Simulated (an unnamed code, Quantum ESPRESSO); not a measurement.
## CdTe (F-43m): third-order response

Aim: Raman and infrared lines of CdTe (F-43m).

Method: DFT LDA, scalar-relativistic, plane waves, PseudoDojo norm-conserving pseudopotentials, in Quantum ESPRESSO 8.0 development, patched.

Report form: the programs' logs are mostly left out.

The database entry behind the starting cell differs from later determinations by our own check (an axis about 1.1 % short against later determinations), so it need not match the best structure at ambient conditions.

In doubt: the program warns that the response may not be converged on this k-mesh (step 10), which bears on the force constants and all frequencies.

**1. The starting structure**

It takes space group F-43m (No. 216, cubic). Conventional cell: a = 6.410 Å, b = 6.410 Å, c = 6.410 Å, α = 90.00°, β = 90.00°, γ = 90.00°. Cd has 4 Te at 2.78 Å nearest. Nearest to Te lie 4 Cd at 2.78 Å. Farther neighbours and most contacts between anions are not listed.

As a file:

```cif
data_structure
_symmetry_space_group_name_H-M 'P 1'
_symmetry_Int_Tables_number 1
_cell_length_a 4.5326
_cell_length_b 4.5326
_cell_length_c 4.5326
_cell_angle_alpha 60.000
_cell_angle_beta 60.000
_cell_angle_gamma 60.000
_cell_volume 65.84
loop_
_atom_site_label
_atom_site_type_symbol
_atom_site_fract_x
_atom_site_fract_y
_atom_site_fract_z
_atom_site_occupancy
Cd1 Cd 0.00000 0.00000 0.00000 1
Te2 Te 0.25000 0.25000 0.25000 1
```

**2. A first look**

Before anything dear is run, a loose run with smearing shows whether this is a metal and how far the cell is from rest.

Contents of probe.in:

```
&control
   calculation = 'scf'
   prefix = 'x'
   outdir = './tmp'
   pseudo_dir = './pseudo'
   tprnfor = .true.
   tstress = .true.
   verbosity = 'high'
/
&system
   ibrav = 2
   celldm(1) = 12.11314446
   nat = 2
   ntyp = 2
   ecutwfc = 94.0
   occupations = 'smearing'
   smearing = 'gaussian'
   degauss = 0.01
/
&electrons
   conv_thr = 1.0d-07
   mixing_beta = 0.7
   electron_maxstep = 100
/
ATOMIC_SPECIES
 Cd    112.4140  Cd.upf
 Te    127.6000  Te.upf
ATOMIC_POSITIONS crystal
 Cd     0.000000000   0.000000000   0.000000000
 Te     0.250000000   0.250000000   0.250000000
K_POINTS automatic
 6 6 6 0 0 0
```

Started as:

```
> OMP_NUM_THREADS=1 mpirun -n 8 pw.x -nk 8 -in probe.in > probe.out
```

This step gave:

| Item | Value |
| --- | --- |
| volume per atom | 32.92 Å³ |
| pressure | -0.1720 GPa |
| gap on the k-mesh | 0.6080 eV |

A gap of 0.61 eV opens on this mesh, so the crystal is taken as an insulator; the start stands at -0.17 GPa.

**3. Relaxing the cell and atoms**

Frequencies change by per cents with a per cent of volume, so the structure is first brought to rest at this level of theory.

Contents of relax.in:

```
&control
   calculation = 'vc-relax'
   prefix = 'x'
   outdir = './tmp'
   pseudo_dir = './pseudo'
   tprnfor = .true.
   tstress = .true.
   forc_conv_thr = 2.0d-05
   etot_conv_thr = 1.0d-07
   nstep = 40
/
&system
   ibrav = 2
   celldm(1) = 12.11314446
   nat = 2
   ntyp = 2
   ecutwfc = 94.0
   occupations = 'fixed'
   nbnd = 20
/
&electrons
   conv_thr = 1.0d-11
   mixing_beta = 0.7
   electron_maxstep = 100
/
&ions
/
&cell
   press_conv_thr = 0.2
/
ATOMIC_SPECIES
 Cd    112.4140  Cd.upf
 Te    127.6000  Te.upf
ATOMIC_POSITIONS crystal
 Cd     0.000000000   0.000000000   0.000000000
 Te     0.250000000   0.250000000   0.250000000
K_POINTS automatic
 6 6 6 0 0 0
```

Started as:

```
> OMP_NUM_THREADS=1 mpirun -n 8 pw.x -nk 8 -in relax.in > relax.out
```

Little changed from the start: no atom moved by 0.005 Å and no cell edge by 0.1 %.

The last row of the table of steps is pw.x's closing run on a basis chosen anew for the final cell, so its energy can jump.

Numbers from this step:

- volume per atom: 32.82 Å³
- pressure: -0.01 GPa
- gap on the k-mesh: 0.6170 eV

The volume changes by -0.3 % from the cell with which this run began.

**4. Self-consistent run for the response**

Perturbation theory inherits every error of the wavefunctions, so the threshold is set near the limit of the arithmetic. With a gap, occupations are fixed, which also allows the response to an electric field.

Contents of scf.in:

```
&control
   calculation = 'scf'
   prefix = 'x'
   outdir = './tmp'
   pseudo_dir = './pseudo'
   tprnfor = .true.
   tstress = .true.
/
&system
   ibrav = 2
   celldm(1) = 12.10125335
   nat = 2
   ntyp = 2
   ecutwfc = 94.0
   occupations = 'fixed'
   nbnd = 20
/
&electrons
   conv_thr = 1.0d-12
   mixing_beta = 0.7
   electron_maxstep = 100
/
ATOMIC_SPECIES
 Cd    112.4140  Cd.upf
 Te    127.6000  Te.upf
ATOMIC_POSITIONS crystal
 Cd     0.000000000   0.000000000   0.000000000
 Te     0.250000000   0.250000000   0.250000000
K_POINTS automatic
 6 6 6 0 0 0
```

Started as:

```
> OMP_NUM_THREADS=1 mpirun -n 8 pw.x -nk 8 -in scf.in > scf.out
```

The cell stands at -0.01 GPa, close enough for phonons.

**5. Zone-centre response**

At q = 0 one unit cell holds all displacements; symmetry groups them into irreducible representations that are solved one by one. The response to a field gives ε∞ and the Born charges, which polar modes need. Third-order response adds the Raman tensors.

Contents of ph.in:

```
phonons
&inputph
   prefix = 'x'
   outdir = './tmp'
   fildyn = 'g.dyn'
   tr2_ph = 1.0d-18
   epsil = .true.
   lraman = .true.
   elop = .true.
/
0.000000000 0.000000000 0.000000000
```

Started as:

```
> OMP_NUM_THREADS=1 mpirun -n 8 ph.x -nk 8 -in ph.in > ph.out
```

This step gave:

| Property | Result |
| --- | --- |
| miss of the charge sum rule | 0.3013 e |
| largest acoustic frequency at the zone centre before the sum rule | -1.74 cm⁻¹ |
| highest optical zone-centre mode (no LO-TO term) | 149.6 cm⁻¹ |
| lowest optical zone-centre mode | 149.6 cm⁻¹ |
| mean high-frequency dielectric constant | 19.19 |
| largest Born charge in size (third of the trace) | 2.598 e |

Born charge (rows field, columns displacement), before the sum rule (e), principal values of the symmetric part by kind of site:

```
atom  atoms with these values    low  middle   high   mean
 Cd1                        1   2.30    2.30   2.30   2.30
 Te2                        1  -2.60   -2.60  -2.60  -2.60
```

In full for Te2:

```
-2.60  0.00  0.00
 0.00 -2.60  0.00
 0.00  0.00 -2.60
```

High-frequency dielectric tensor:

```
19.19  0.00  0.00
 0.00 19.19  0.00
 0.00  0.00 19.19
```

The acoustic modes at Γ come out as far as 1.7 cm⁻¹ from zero, where they should vanish, a small numerical error; the Born charges miss their sum rule by 0.30 e, too much: mesh or cutoff is short for the field response.

**6. Zone-centre analysis**

A rigid shift of the crystal must cost nothing, but grids and finite bases break this; the acoustic sum rule is imposed before the matrix is diagonalised again. With Born charges the intensities follow, and the static dielectric tensor.

Contents of dynmat.in:

```
&input
   fildyn = 'g.dyn'
   asr = 'simple'
   fileig = 'dynmat.eig'
   lperm = .true.
/
```

Started as:

```
> dynmat.x -in dynmat.in > dynmat.out
```

Numbers from this step:

```yaml
mean_static_dielectric_constant: 22.54
```

Unit eigenvectors of the mass-weighted matrix after the sum rule; no LO-TO term. Modes at Γ, with each element's share of the kinetic energy:

```
mode  frequency (cm⁻¹)  symmetry  Cd %  Te %
   1               0.0  acoustic    47    53
   2               0.0  acoustic    47    53
   3               0.0  acoustic    47    53
   4             149.6        T2    53    47
   5             149.6        T2    53    47
   6             149.6        T2    53    47
```

Displacements in mode 4 (149.6 cm⁻¹), the largest set to 1:
```
Cd1  0.00  0.00  1.00
Te2  0.00  0.00 -0.88
```

Degenerate modes summed, no LO-TO term. Infrared lines, with heights relative to the strongest:

```
position (cm⁻¹)  lines merged  label  IR intensity, relative
            150             3     T2                     100
```

Degenerate modes summed. Raman lines, with heights relative to the strongest:

```
position (cm⁻¹)  lines merged  label  Raman activity, relative
            150             3     T2                       100
```

Static dielectric tensor (ions relaxed, fixed cell):

```
22.54  0.00  0.00
 0.00 22.54  0.00
 0.00  0.00 22.54
```

The rule moves no optical mode by more than 0.1 cm⁻¹.

**7. Sum rules set otherwise (asr crystal)**

The rule can be imposed in more than one way; the choices should agree where the raw error is small.

Contents of dynmat.in:

```
&input
   fildyn = 'g.dyn'
   asr = 'crystal'
   fileig = 'dynmat.eig'
   lperm = .true.
/
```

Started as:

```
> dynmat.x -in dynmat.in > dynmat.out
```

Zone-centre frequencies as printed; negative means imaginary. Modes:

```
mode  frequency (cm⁻¹)
   1                 0
   2                 0
   3                 0
   4             149.6
   5             149.6
   6             149.6
```

Against the first rule no mode moves by more than 0.1 cm⁻¹.

**8. Sum rules set otherwise: a sum rule for molecules or wires on a crystal**

This rule also removes rotations, which suits wires and not a crystal; it is tried to see the harm.

Contents of dynmat.in:

```
&input
   fildyn = 'g.dyn'
   asr = 'one-dim'
   fileig = 'dynmat.eig'
   lperm = .true.
/
```

Started as:

```
> dynmat.x -in dynmat.in > dynmat.out
```

The run ended normally, but on settings that are not sound.

The fault: a sum rule for molecules or wires on a crystal; 1 optical mode is projected out to zero frequency, as if it were a rotation, and the static dielectric tensor is spoilt.

For a crystal the rule has to be 'simple' or 'crystal'.

Zone-centre frequencies as printed; negative means imaginary. Modes:

```
mode  frequency (cm⁻¹)
   1                 0
   2                 0
   3                 0
   4                 0
   5             149.6
   6             149.6
```

**9. The LO-TO splitting (1 0 0)**

A longitudinal polar mode sets up a macroscopic field that stiffens it; the term hangs on the direction from which q goes to zero.

Contents of dynmat.in:

```
&input
   fildyn = 'g.dyn'
   asr = 'simple'
   fileig = 'dynmat.eig'
   q(1) = 1.0
   q(2) = 0.0
   q(3) = 0.0
/
```

Started as:

```
> dynmat.x -in dynmat.in > dynmat.out
```

Numbers from this step:

* highest mode moved by the LO-TO term: 162.2 cm⁻¹

Zone-centre frequencies as printed; negative means imaginary. Modes:

```
mode  frequency (cm⁻¹)
   1                 0
   2                 0
   3                 0
   4             149.6
   5             149.6
   6             162.2
```

The field moves one mode, from 150 to 162 cm⁻¹; the others stay.

**10. A second program**

The same cell goes through another code at the same cutoff. The files are of one family, but the unnamed code's library holds files of its own making for some heavy elements, so those for Te may differ. Its k mesh is centred on Γ.

This step: DFT LDA, scalar-relativistic, plane waves, norm-conserving pseudopotentials of its library (PseudoDojo's, some remade) (unnamed code).

Contents of input.yaml:

```yaml
crystal:
  lattice:
    - [-3.201853748, 0.0, 3.201853748]
    - [0.0, 3.201853748, 3.201853748]
    - [-3.201853748, 3.201853748, 0.0]
  atoms:
    - { symbol: Cd, position: [0.0, 0.0, 0.0] }
    - { symbol: Te, position: [0.25, 0.25, 0.25] }
kpoints:
  mp_grid: { grid: [6, 6, 6] }
hamiltonian:
  xc: lda
  pseudopotentials: { kind: nc, accuracy: standard }
scf:
  occupations: { method: fixed }
output:
  eigenvalues: true
basis:
  ecutwfc: 1278.935
phonons:
  method: dfpt
  dielectric: true
  rigid_motions: translations
  raman: true
```

Started as:

```
> dft run input.yaml --threads 8 --pin off --max-ram 16384MiB --backend cpu --events-out ev --progress --plain --runs-dir out
```

Run time: 3.2 min. Hardware: 8 threads; peak memory 3.3 GiB.

Numbers from this step:

```
gap on the k-mesh                                : 0.6143 eV
sum-rule residual before enforcement             : 7.26e-4 eV/Å²
miss of the charge sum rule                      : 3.56e-4 e
estimated error of the dielectric tensor         : 0.02520
estimated error of the Born charges              : 0.02218 e
highest optical zone-centre mode (no LO-TO term) : 148.7 cm⁻¹
lowest optical zone-centre mode                  : 148.7 cm⁻¹
mean high-frequency dielectric constant          : 9.241
largest Born charge in size (third of the trace) : 2.125 e
mean static dielectric constant                  : 11.80
highest mode moved by the LO-TO term             : 168.0 cm⁻¹
```

Transverse modes. Infrared lines, with heights relative to the strongest:

```
position (cm⁻¹)  label  IR intensity ((D/Å)²/amu), degenerate modes summed, relative
            149     T2                                                           100
```

Activity x (w_L - w)^4 (n + 1)/w, 532 nm, 300 K. Raman lines, with heights relative to the strongest:

```
position (cm⁻¹)  label  Stokes intensity, strongest 100
            149     T2                              100
```

The log warns that the force constants on this k mesh are to be taken as unconverged.

**11. The two compared: QE PseudoDojo and the unnamed code, library NC**

Numbers from this step:

| Item | Value |
| --- | --- |
| root-mean-square difference | 0.91 cm⁻¹ |
| largest difference | 0.91 cm⁻¹ |

Frequencies side by side, by row:

```
q (reciprocal lattice)  mode  QE PseudoDojo (cm⁻¹)  unnamed, library NC (cm⁻¹)
                 0 0 0     1                     0                          0
                 0 0 0     2                     0                          0
                 0 0 0     3                     0                          0
                 0 0 0     4                 149.6                      148.7
                 0 0 0     5                 149.6                      148.7
                 0 0 0     6                 149.6                      148.7
```

The two runs side by side. Further quantities:

```
                                                                               quantity  QE PseudoDojo  unnamed, library NC
                                                                                mean ε∞          19.19               9.241
largest Born charge in size (e; the first before, the second after the charge sum rule)          2.598               2.125
                                                       summed IR intensity ((D/Å)²/amu)          6.938               5.228
                                                         summed Raman activity (Å⁴/amu)           3858                 3.3
```

At the zone centre the largest difference (acoustic modes at Γ apart) is 0.6 % of the highest mode; the summed Raman activity differs by 1.2e5 %.

**12. Outcome**

```
space group after relaxation                                                            : F-43m
volume per atom                                                                         : 32.8 Å³
gap on the k-mesh                                                                       : 0.617 eV
highest optical zone-centre mode (no LO-TO term)                                        : 149.6 cm⁻¹
highest mode moved by the LO-TO term (probably not converged in the k mesh)             : 162.2 cm⁻¹
mean high-frequency dielectric constant (probably not converged in the k mesh)          : 19.2
largest Born charge in size (third of the trace) (probably not converged in the k mesh) : 2.60 e
mean static dielectric constant (probably not converged in the k mesh)                  : 22.5
imaginary optical modes at the zone centre (no q mesh in this session)                  : none
largest difference from the unnamed code, library NC                                              : 0.91 cm⁻¹
```

The largest Raman activity of CdTe (F-43m) lies at 150 cm⁻¹ and the strongest infrared line at 150 cm⁻¹ (transverse modes). At the LDA level the optical modes of CdTe (F-43m) at the zone centre (no LO-TO term) lie at 150 cm⁻¹. Along the directions run, the highest mode that the macroscopic field moves lies at 162 cm⁻¹. Lattice motion raises the mean dielectric constant from 19.19 to 22.54. The Born charges miss their sum rule by 0.30 e, a sign that the k mesh or the cutoff is short for the field response. The Raman intensities rest on static tensors of the transverse modes; green light lies near or above this gap, where resonance changes them. ε∞, the Born charges and what follows from them are probably not converged in the k mesh. The Lyddane-Sachs-Teller relation holds: (ωLO/ωTO)² is 1.17 and ε₀/ε∞ is 1.17. QE PseudoDojo and the unnamed code, library NC agree to 0.91 cm⁻¹ (0.6 % of the highest mode compared) on all solved modes but the acoustic ones at Γ, without the LO-TO term. The highest LO mode, which hangs on the field response, is 162 against 168 cm⁻¹. The mean ε∞ is 19.19 against 9.241: the first is summed on the ground state's k mesh, while the unnamed code refines the mesh of its field response, and the potentials differ. These are harmonic frequencies at zero temperature: anharmonic shifts and linewidths and thermal expansion are left out. Spin-orbit coupling is left out, which can matter for the heavy elements here. The relaxation ran at 94 Ry, under the 102 Ry recommended for these files; the stress of so short a basis can leave the cell about one per cent too small. The unnamed code warns that the cutoff lies 8 % under the one recommended for these files; agreement at one cutoff is not convergence. The total energies of the two programs lie far apart, so at least one potential file in the unnamed code's library differs from the published one read by the first program. The unnamed code's log warns that force constants on this k mesh are to be taken as unconverged, an error that the frequencies of both programs share. The build is a development version in which the Raman tensors of release 7.5 are mended; dynmat.x leaves out the electro-optic term of LO lines.

[Host names and launcher messages were left out of these logs when they were recorded.]

[Logs are printed without paths, hosts, clocks, repeated set-up lines and the standing remarks that a program may print on its own settings, such as how far it seeks lower states.]

[Hosts, paths, dates, database ids (printed as entryN), source tags and the programs' standing remarks are cut or masked in the printed files.]
